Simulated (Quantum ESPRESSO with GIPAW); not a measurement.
# Working through the 1H shielding tensor of KB3H8

A GIPAW calculation (PBE, plane-wave PAW, Quantum ESPRESSO with GIPAW in a patched development version; no macroscopic shape term) gives this shielding tensor, in ppm and Cartesian axes, for one H site of KB3H8 (atom 9; bound to B; site symmetry m):

```
     19.752        5.200        0.000
      2.274       23.707        0.000
      0.000        0.000       20.784
```

The cell is the Cmcm form of a database entry, atoms relaxed, static and at 0 K.

**Task.** Find the isotropic shielding, the principal values, span and skew, and the reduced anisotropy and asymmetry.

1. The isotropic value is a third of the trace: (19.752 + 23.707 + 20.784) / 3 = 21.41 ppm.

2. Line positions depend to first order on the symmetric part alone, (σ + σᵀ)/2. The antisymmetric part, at most 1.46 ppm here, drops out. Less the isotropic value, the symmetric part is

```
     -1.662        3.737        0.000
      3.737        2.293        0.000
      0.000        0.000       -0.630
```

3. For this traceless matrix D, let p = tr(D²)/6 = 6.058 and q = det(D)/2 = 5.603. With φ = arccos(q / p^(3/2)) / 3 = 22.64°, the eigenvalues are 2√p cos(φ + 120°·m): 4.54, -0.63 and -3.91. So σ11 = 17.50, σ22 = 20.78 and σ33 = 25.96 ppm.

4. Span Ω = σ33 − σ11 = 8.46 ppm. Skew κ = 3(σ_iso − σ22)/Ω = 0.22.

5. In the Haeberlen order, zz is the value farthest from σ_iso (25.96), yy the nearest (20.78). The reduced anisotropy is σ_zz − σ_iso = 4.54 ppm and η = (σ_yy − σ_xx)/(σ_zz − σ_iso) = 0.72.

6. From the shielding alone, a static powder pattern of a rigid site is 8.46 ppm wide, with its peak 5.17 ppm from the most shielded edge; dipolar couplings among these abundant spins would blur it.

Measured cost of this study's runs, whether or not they are used above (PBE, KB3H8, 24 atoms, k-mesh 4×4×3, cutoff 55 Ry), all on 4 MPI ranks of Intel Xeon Platinum 8259CL at 2.50GHz (Skylake/Cascade Lake), shared host:

| program | run | wall time |
| --- | --- | --- |
| Quantum ESPRESSO's pw.x | SCF | 72 s |
| Quantum ESPRESSO's gipaw.x | NMR shieldings | 11 min |

Each time is that of one step. Some steps read the files of earlier runs, which need not all be listed here.

[Banner, clock, file and message-heading lines were taken out of the pw.x and gipaw.x logs.]

[Logs are printed without paths, hosts, clocks, repeated set-up lines and the standing remarks that a program may print on its own settings, such as how far it seeks lower states.]

[Hosts, paths, dates, database ids (printed as entryN), source tags and the programs' standing remarks are cut or masked in the printed files.]

[This study's Quantum ESPRESSO runs used a patched development version (8.0dev).]
